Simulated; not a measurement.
# Ti_i (6-fold void) (+3) in a 96-atom cell of TiO2 (Pbcn)

Aim: the structure, spin and electronic states of Ti_i (6-fold void) in TiO2 (Pbcn) with charge +3. The model is a cell of 96 host atoms with 1 Ti put in.

Method: plane-wave PAW DFT, r2SCAN; relaxation and single points of a defect supercell at fixed charge in a uniform background.

**1. The starting structure**

The cell holds 97 atoms: 33 Ti and 64 O. Its edges and angles: a = 9.092 Å, b = 11.028 Å, c = 9.789 Å, α = 90.0°, β = 90.0°, γ = 90.0°. It derives from TiO2 (space group Pbcn). Nearest the centre at fractional (0.000, 0.309, 0.375): Ti97 at 0.00 Å, O57 at 1.97 Å, O12 at 1.97 Å, O55 at 1.97 Å, O6 at 1.97 Å, O65 at 2.04 Å, O8 at 2.04 Å, Ti1 at 2.30 Å. The cell carries charge +3.

Screening for the image-charge correction: ε∞ = (8.12, 6.56, 7.66), ε0 = (96.87, 32.60, 88.34), computed on the host (DFPT, PBEsol, on the r2SCAN cell), and a cell off the functional's own equilibrium shifts the ionic part.

The cell's shortest repeat is 9.1 Å.

The run is spin-polarised, with the moment locked to 1 μB.

**2. Relaxing the atoms, r2SCAN**

Each atom starts 0.05 Å or so off its site in a random direction: a symmetric start keeps its symmetry, and would miss off-centre moves and Jahn–Teller distortions. Forces are taken at one point at (¼, ¼, ¼). The cell holds 3 electrons fewer than the neutral one, with a uniform background that keeps it neutral on the whole. The electron count is odd, so at least one spin is unpaired; this run locks the moment at 1 μB.

The input, qp3_M1.relax/input.yaml:

```yaml
crystal:
  lattice:
    - [4.54609151, 0.0, 0.0]
    - [0.0, 5.51384227, 0.0]
    - [0.0, 0.0, 4.89463554]
  atoms:
    - { symbol: Ti, position: [0.5, 0.67581718, 0.75] }
    - { symbol: Ti, position: [0.0, 0.82418282, 0.25] }
    - { symbol: Ti, position: [0.5, 0.32418282, 0.25] }
    - { symbol: Ti, position: [0.0, 0.17581718, 0.75] }
    - { symbol: O, position: [0.72887119, 0.61816223, 0.08083418] }
    - { symbol: O, position: [0.22887119, 0.88183777, 0.91916582] }
    - { symbol: O, position: [0.77112881, 0.88183777, 0.58083418] }
    - { symbol: O, position: [0.27112881, 0.61816223, 0.41916582] }
    - { symbol: O, position: [0.72887119, 0.38183777, 0.58083418] }
    - { symbol: O, position: [0.22887119, 0.11816223, 0.41916582] }
    - { symbol: O, position: [0.77112881, 0.11816223, 0.08083418] }
    - { symbol: O, position: [0.27112881, 0.38183777, 0.91916582] }
  supercell: [2, 2, 2]
  defects: [{ interstitial: { symbol: Ti, position: [0.0, 0.308589, 0.375] } }]
total_charge: 3
basis:
  ecutwfc: 500
  xc_grid: 2
hamiltonian:
  xc: r2scan
  pseudopotentials: { kind: paw, paw: { folder: soft_1 } }
kpoints:
  mp_grid: { grid: [1, 1, 1], shift: [0.25, 0.25, 0.25] }
magnetization:
  spin_polarized: true
  initial_magnetization: 1
  spin_locking: { lock_magnetization: hard }
scf:
  occupations: { method: fixed }
  max_iter: 100
output:
  forces: true
  charged_corrections: { epsilon: [8.12, 6.56, 7.66], static_epsilon: [96.87, 32.6, 88.34] }
relax:
  f_tol: 0.02
  max_steps: 80
  random_displacement: { amplitude: 0.05, seed: 7648 }
checkpoint:
  write: "../qp3_M1.relax.run"
  compress: false
  write_wavefunctions: true
  write_every: 100000
```

Launch:

```
dft run input.yaml --threads 32 --pin off --max-ram 56524MiB --backend cuda --events-out ev --progress --plain --runs-dir out --max-vram 78GiB
```

Output:

```text
Warning: This run holds its total moment fixed (magnetization.spin_locking.lock_magnetization: hard) and mixes its density by anderson or broyden (scf.mixing.algorithm, typed or taken by auto). Slabs  [...]
Engine: dft, aarch64-unknown-linux-gnu
[...]
Pseudopotential: Ti, paw, valence charge 12, recommended cutoff 500 eV (meta_gga), soft_1/Ti.paw
Pseudopotential: O, paw, valence charge 6, recommended cutoff 500 eV (meta_gga), soft_1/O.paw
Functional definition: r2SCAN
[...]
Crystal: 97 atoms, lattice volume = 981.528 Å³
Basis set: ecut = 500 eV, 24899 PW (Γ), exchange–correlation on 144×162×144 points (8 copies of the dense FFT grid, shifted against one another)
Bands: 486, of which v1, the nominal top of the filled ones, is band 389 counted from 1 (388 counted from 0)
[...]
spin=Collinear: Resta preconditioning applied to the charge; magnetization (m = ρ↑ − ρ↓) channel mixes plain (no charge-response kernel on spin).
SCF iter   2: F=—  HF=-119214.622040 eV  |F-HF|=—  |Δ(HF+E_count)|=    8.13e0  Δρ=3.22e-2 (↑2.99e-2 ↓3.22e-2)  dr2=3.79e1  dr2_τ=1.22e0  dr2_m=2.01e-1  M=1.000 μB ∫|m|=1.335 μB  β_m=1.20  ethr=3.10e-3 [...]
[...]
SCF iter  13: F=-119214.963833 eV  HF=-119214.963830 eV  |F-HF|=2.60e-6  |Δ(HF+E_count)|=   1.01e-5  Δρ=1.95e-5 (↑1.95e-5 ↓1.94e-5)  dr2=7.96e-6  dr2_τ=2.04e-7  dr2_m=1.50e-8  M=1.000 μB ∫|m|=1.138 μB [...]
SCF 1 converged in 13 iterations: F = -119214.963833 eV  dr2 = 7.96e-6
[...]
relax step   1: F+E_penalty+E_count = -119214.96383307 eV  Δ(F+E_penalty+E_count) = +0.000e0 eV  max|allowed force component| = 9.978e0 eV/Å  Δτ_max = 0.0000 Å  (13 SCF iters, dr2 threshold 1.00e-5 eV [...]
[...]
relax step   6: F+E_penalty+E_count = -119222.60604273 eV  Δ(F+E_penalty+E_count) = -9.973e-4 eV  max|allowed force component| = 1.994e-2 eV/Å  Δτ_max = 0.0027 Å  (8 SCF iters, accepted)
[...]
SCF converged after 2 iterations
[...]
```

The job ended after 11 s (1 × NVIDIA GB200 with 32 threads of Arm Neoverse V2, shared host; peak memory 2.9 GiB; 39 s of CPU time).

Step by step:

| step | energy less that of the first step (eV) | largest force component (eV/Å) |
| --- | --- | --- |
| 1 | 0.0000 | 9.9775 |
| 2 | -6.2648 | 3.8255 |
| 3 | -7.5434 | 0.5354 |
| 4 | -7.6316 | 0.2056 |
| 5 | -7.6412 | 0.0362 |
| 6 | -7.6422 | 0.0199 |

The atoms that moved most (Å, from the sites as typed, ahead of the random displacement, the mean shift of all atoms taken out):

| atom | dx | dy | dz | length |
| --- | --- | --- | --- | --- |
| Ti4 | 0.001 | -0.372 | 0.000 | 0.372 |
| Ti49 | -0.311 | -0.025 | -0.030 | 0.314 |
| Ti1 | 0.311 | -0.029 | 0.025 | 0.313 |
| Ti2 | -0.012 | 0.107 | -0.145 | 0.181 |
| Ti14 | 0.012 | 0.108 | 0.144 | 0.180 |
| Ti50 | -0.026 | 0.056 | -0.101 | 0.119 |
| Ti62 | 0.023 | 0.056 | 0.098 | 0.115 |
| Ti26 | 0.026 | -0.037 | -0.081 | 0.093 |

The largest force component ends at 0.0199 eV/Å, within the tolerance of 0.02 eV/Å. The energy fell by 7.64 eV, counted from the randomly displaced start.

Neighbours of Ti97 at the end:

| atom | distance (Å) |
| --- | --- |
| O57 | 1.935 |
| O12 | 1.936 |
| O55 | 1.950 |
| O6 | 1.951 |
| O65 | 1.963 |
| O8 | 1.966 |
| Ti49 | 2.604 |
| Ti1 | 2.609 |

**3. Single point on the relaxed structure**

Defect states can disperse in a cell of this size, so the energy is taken again at a 2×2×2 shifted mesh, on the relaxed structure. This run also reports how far each state near the gap is spread, and the spin density at the nuclei.

The sampling is now a 2×2×2 shifted mesh.

The input, qp3_M1.point/input.yaml:

```yaml
crystal:
  checkpoint: "../qp3_M1.relax.run"
  host: checkpoint
total_charge: 3
basis:
  ecutwfc: 500
  xc_grid: 2
hamiltonian:
  xc: r2scan
  pseudopotentials: { kind: paw, paw: { folder: soft_1 } }
kpoints:
  mp_grid: { grid: [2, 2, 2], shift: [0.5, 0.5, 0.5] }
magnetization:
  spin_polarized: true
  initial_magnetization: 1
  spin_locking: { lock_magnetization: hard }
scf:
  occupations: { method: fermi_dirac, width: 0.01 }
  max_iter: 100
output:
  forces: true
  eigenvalues: true
  charged_corrections:
    epsilon: [8.12, 6.56, 7.66]
    static_epsilon: [96.87, 32.6, 88.34]
    defect_position: [0.0, 0.308589, 0.375]
  eigenstates: { localisation: true }
  populations: true
  efg: {}
checkpoint:
  read: "../qp3_M1.relax.run"
  write: "../qp3_M1.point.run"
  compress: false
  write_wavefunctions: false
  write_every: 100000
```

Output:

```text
[...]
crystal.checkpoint: the structure is that of <dir>, a `relax` run, at its step 6: its result, under r2scan at a charge of 3 e; 97 atoms read, 0 with a starting moment; crystal.structure_sha256 for thi [...]
[...]
Crystal: 97 atoms, lattice volume = 981.528 Å³
Basis set: ecut = 500 eV, 24899 PW (Γ), exchange–correlation on 144×162×144 points (8 copies of the dense FFT grid, shifted against one another)
[...]
SCF iter   1: F=—  HF=-119222.598899 eV  |F-HF|=—  |Δ(HF+E_count)|=         —  Δρ=1.43e-4 (↑1.43e-4 ↓6.56e-5)  dr2=3.68e-4  dr2_τ=4.89e-6  dr2_m=4.06e-5  M=1.000 μB ∫|m|=1.125 μB  β_m=1.20  ethr=1.70e [...]
[...]
SCF 1 converged in 8 iterations: F = -119222.605915 eV  dr2 = 3.69e-8
[...]
SCF converged after 8 iterations
[...]
--- Löwdin populations: 97 sites ---
[...]
spilling = 0.003160 (of n_electrons = 777.000000)
[...]
```

Run time: 12 s. Hardware: 1 × NVIDIA GB200 with 32 threads; peak memory 3.6 GiB.

Under r2SCAN at a 2×2×2 shifted mesh the largest force component on this structure is 0.04 eV/Å.

States next to the filling edge at the first k-point, on the run's own zero (eigenstates.tsv). The participation number counts the atoms that a state is spread over, of 97; bands count from 0.

| spin | band | energy (eV) | occupation | participation | largest share on | share |
| --- | --- | --- | --- | --- | --- | --- |
| down | 382 | 8.576 | 1.00 | 38.5 | O29 | 0.07 |
| down | 383 | 8.585 | 1.00 | 43.8 | O24 | 0.05 |
| down | 384 | 8.602 | 1.00 | 42.0 | O53 | 0.06 |
| down | 385 | 8.622 | 1.00 | 37.8 | O89 | 0.06 |
| down | 386 | 8.658 | 1.00 | 42.4 | O36 | 0.04 |
| down | 387 | 8.711 | 1.00 | 54.1 | O32 | 0.03 |
| down | 388 | 11.739 | 0.00 | 19.0 | Ti97 | 0.15 |
| down | 389 | 11.963 | 0.00 | 31.2 | Ti4 | 0.09 |
| down | 390 | 12.028 | 0.00 | 37.5 | Ti4 | 0.07 |
| down | 391 | 12.043 | 0.00 | 33.9 | Ti26 | 0.07 |
| down | 392 | 12.059 | 0.00 | 35.9 | Ti61 | 0.06 |
| up | 383 | 8.584 | 1.00 | 43.7 | O24 | 0.05 |
| up | 384 | 8.600 | 1.00 | 42.0 | O53 | 0.06 |
| up | 385 | 8.621 | 1.00 | 37.9 | O89 | 0.06 |
| up | 386 | 8.657 | 1.00 | 42.4 | O36 | 0.04 |
| up | 387 | 8.710 | 1.00 | 54.0 | O32 | 0.03 |
| up | 388 | 11.273 | 1.00 | 9.8 | Ti97 | 0.27 |
| up | 389 | 11.857 | 0.00 | 16.5 | Ti4 | 0.16 |
| up | 390 | 12.001 | 0.00 | 34.7 | Ti4 | 0.10 |
| up | 391 | 12.026 | 0.00 | 39.4 | Ti26 | 0.05 |
| up | 392 | 12.036 | 0.00 | 36.7 | Ti61 | 0.06 |
| up | 393 | 12.053 | 0.00 | 35.8 | Ti61 | 0.06 |

Under r2SCAN at the first k-point of a 2×2×2 shifted mesh, the highest filled state is spin up, spread over 10 of 97 atoms, and the lowest empty one, 0.47 eV above it, is spin down, spread over 19 of 97 atoms.

The largest moments in the atoms' spheres: Ti97 0.25, Ti4 0.07, Ti49 0.07, Ti1 0.07, Ti14 0.02, Ti2 0.02 μB.

Contact couplings A = (2/3) μ0 ge μB gN μN ρs / (2S h), for each element's most abundant magnetic isotope:

| atom | isotope | distance from the centre (Å) | contact spin density (e/Å³) | A (MHz) |
| --- | --- | --- | --- | --- |
| Ti97 | 47Ti | 0.04 | -0.318 | 11.9 |
| Ti4 | 47Ti | 2.80 | -0.142 | 5.3 |
| Ti49 | 47Ti | 2.60 | -0.118 | 4.4 |
| Ti1 | 47Ti | 2.61 | -0.115 | 4.3 |
| O60 | 17O | 3.66 | 0.0467 | -4.2 |
| O9 | 17O | 3.67 | 0.0449 | -4.0 |
| O57 | 17O | 1.96 | -0.0200 | 1.8 |
| O12 | 17O | 1.96 | -0.0197 | 1.8 |
| Ti51 | 47Ti | 3.72 | -0.0451 | 1.7 |
| Ti15 | 47Ti | 3.73 | -0.0443 | 1.7 |

From the caveats of place-levels on the r2SCAN run of this state at a 2×2×2 shifted mesh, each cut to its opening words:

- charge +3 (1 μB): it parts from the run at its places by a charge that spreads by about 3.7 Å along one vector (1.9 Å or more is wide), by its potential at epsilon [8.12, 6.56, [...]
- charge +3 (1 μB): its displacements don't fall off away from the defect: farther atoms stand 0.022 Å off the host's places
- charge +3 (1 μB): flagged: stability check not made

**4. What came out**

```json
{"charge": "+3", "total moment": "1.00 μB, locked in the input", "energy gained in the first finished relaxation of this state as set up": "7.64 eV, from the start as set up", "largest displacement from the places given at the start": "0.37 Å", "neighbours of Ti97": "O 1.93, O 1.94, O 1.95, O 1.95, O 1.96, O 1.97 Å", "correction by place-levels, image charge and alignment (r2SCAN)": "0.92 eV", "highest filled state at the first k-point": "spin up, spread over 10 of 97 atoms", "lowest empty state at the first k-point": "0.47 eV above it, spin down, spread over 19 of 97 atoms", "largest moment in an atom's sphere": "0.25 μB on Ti97", "largest contact hyperfine coupling": "11.9 MHz (47Ti, Ti97)"}
```

At charge +3 the cell relaxes by 7.64 eV from its start (a figure that depends in part on that start) in its first finished relaxation; after the last one (r2SCAN) atoms stand up to 0.37 Å from the places given at the start; at the first k-point the highest filled state is spread over 10 of 97 atoms and the lowest empty one lies 0.47 eV above it. place-levels (r2SCAN) holds charge +3 at 1 μB, and puts (+4/+3) at 2.62 eV and (+3/+2) at 2.69 eV above the valence top, with a gap of 3.05 eV. The energy fell by 7.642 eV from the randomly displaced start; against the sites as typed, Ti4 ends farthest off, by 0.37 Å, once the mean shift is taken out. Against a neutral run at the same places, place-levels reads the difference in charge as wide (3.73 Å where it is widest against the cell, wide from 1.91 Å); the carrier so read can be that of either run. Keep in mind: r2SCAN makes the gap too small and tends to spread out bound carriers.

[Logs are printed without paths, hosts, clocks, repeated set-up lines and the standing remarks that a program may print on its own settings, such as how far it seeks lower states.]

[Hosts, paths, dates, database ids (printed as entryN), source tags and the programs' standing remarks are cut or masked in the printed files.]

[A defect's name tells the site on which it was built; relaxed atoms can leave that site.]

[For some hosts the program warned that the k-mesh of the response run may be too coarse for force constants and the static dielectric constant; such warnings are not shown here.]
